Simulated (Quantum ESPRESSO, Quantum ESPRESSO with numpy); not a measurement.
## BeSe: |S| of electrons against n = N_ionised, fitted and tested on a withheld row

The database entry behind the starting cell differs from later determinations by our own check (about 1.3 % short), so it need not match the best structure at ambient conditions.

System: BeSe, 1 Be and 1 Se in the cell, space group F-43m. Cell as run: a = 3.585, b = 3.585, c = 3.585 Å, angles 60.0, 60.0, 60.0°, 2 atoms. From the study “BeSe: polar coupling, polarons and model mobilities”.

Method: DFT PBE, scalar-relativistic, plane waves, PseudoDojo norm-conserving pseudopotentials, table sr-pbe-0.4.1-standard (Quantum ESPRESSO 7.5). Settings shared by all rows: cutoff 88 Ry, fixed occupations. The continuum model cannot tell whether a carrier traps itself on a few atoms, as holes do in many halides and oxides. Two models stand side by side: the polaron model dresses the carrier and counts polar modes alone, while the relaxation-time model keeps the bare mass and adds acoustic and impurity scattering, so their mobilities need not agree. Hellwarth's formula also reads low where kT is well under the phonon energy, by about 3kT/2ħω. These are closed-form models on parabolic, isotropic bands, good for trends.

Parabolic valleys; elastic rates added, polar scattering with in-scattering (Rode's ladder).

The table, with one value held back:

```tsv
n = N_ionised (cm⁻³)	|S| of electrons (μV/K)
1.000e15	1011
1.000e16	818
1.000e17	?
1.000e18	459
1.000e19	268
1.000e20	102
```

**Question.** Choose a law, fit it, and give the withheld |S| of electrons (n = N_ionised = 1.000e17 cm⁻³).

**Law.** For a non-degenerate semiconductor the Seebeck coefficient moves by (k/e) ln 10 = 198 μV/K for each decade of carriers, a straight line in log10 n. Only rows with |S| over 200 μV/K (a picked bound, near the onset of degeneracy) and past any maximum of |S| are used. In symbols, S = c0 + c1 log10 n, with |S| of electrons in μV/K.

**Fit.** Least squares on 4 rows: the means are 17 for log10 n and 639 for the value; the sums about the means are Sxx = 10 and Sxy = -1845. So c1 = Sxy/Sxx = -184.5 and c0 = 639 − c1 × 17 = 3775.5.

```tsv
n = N_ionised (cm⁻³)	log10 n	computed	fit	computed − fit
1.000e15	15	1011	1008.0	3.0
1.000e16	16	818	823.5	-5.5
1.000e18	18	459	454.5	4.5
1.000e19	19	268	270.0	-2.0
```

The slope is -184 μV/K a decade, 93 % of the non-degenerate 198.

**Prediction.** At n = N_ionised = 1.000e17 cm⁻³, log10 n = 17, so the law predicts 639.0 μV/K. The computed value is 635 μV/K, 4.0 below the prediction (0.6 % of it). The row lies between fitted rows, so this is an interpolation. The miss is about equal to the rms residual of the fit, 4.0.

Measured cost of this study's runs, whether or not they are used above (PBE, BeSe, 2 atoms, cutoff 88 Ry), on shared hosts:

| program | run | k-mesh | dense mesh | hardware | runs | wall time |
| --- | --- | --- | --- | --- | --- | --- |
| Quantum ESPRESSO's pw.x | SCF | 6×6×6 | – | 4 MPI ranks of Arm Neoverse V1 | 5 | 3.3 to 6.8 s each |
| Quantum ESPRESSO's pw.x | SCF | 8×8×8 | – | 4 MPI ranks of Arm Neoverse V1 | 1 | 7.7 s |
| Quantum ESPRESSO's pw.x | states at fixed density | 22×22×22 | 22×22×22 | 4 MPI ranks of Arm Neoverse V1 | 1 | 52 s |
| Quantum ESPRESSO's pw.x | bands at fixed density | – | – | 4 MPI ranks of Arm Neoverse V1 | 7 | 1.4 to 17 s each |
| Quantum ESPRESSO's pw.x | relaxation of atoms | 6×6×6 | – | 4 MPI ranks of Arm Neoverse V1 | 2 | 23 to 24 s each |
| Quantum ESPRESSO's ph.x | phonons by linear response | 8×8×8 | – | 4 MPI ranks of Arm Neoverse V1 | 1 | 2.6 min |
| Quantum ESPRESSO's dynmat.x | zone-centre modes, IR and Raman | 8×8×8 | – | 1 thread of Arm Neoverse V1 | 2 | 0.47 s each |

Each time is that of one step. Some steps read the files of earlier runs, which need not all be listed here.

[Launcher and loader lines and one remark on files are left out of these logs.]

[Logs are printed without paths, hosts, clocks, repeated set-up lines and the standing remarks that a program may print on its own settings, such as how far it seeks lower states.]

[Hosts, paths, dates, database ids (printed as entryN), source tags and the programs' standing remarks are cut or masked in the printed files.]
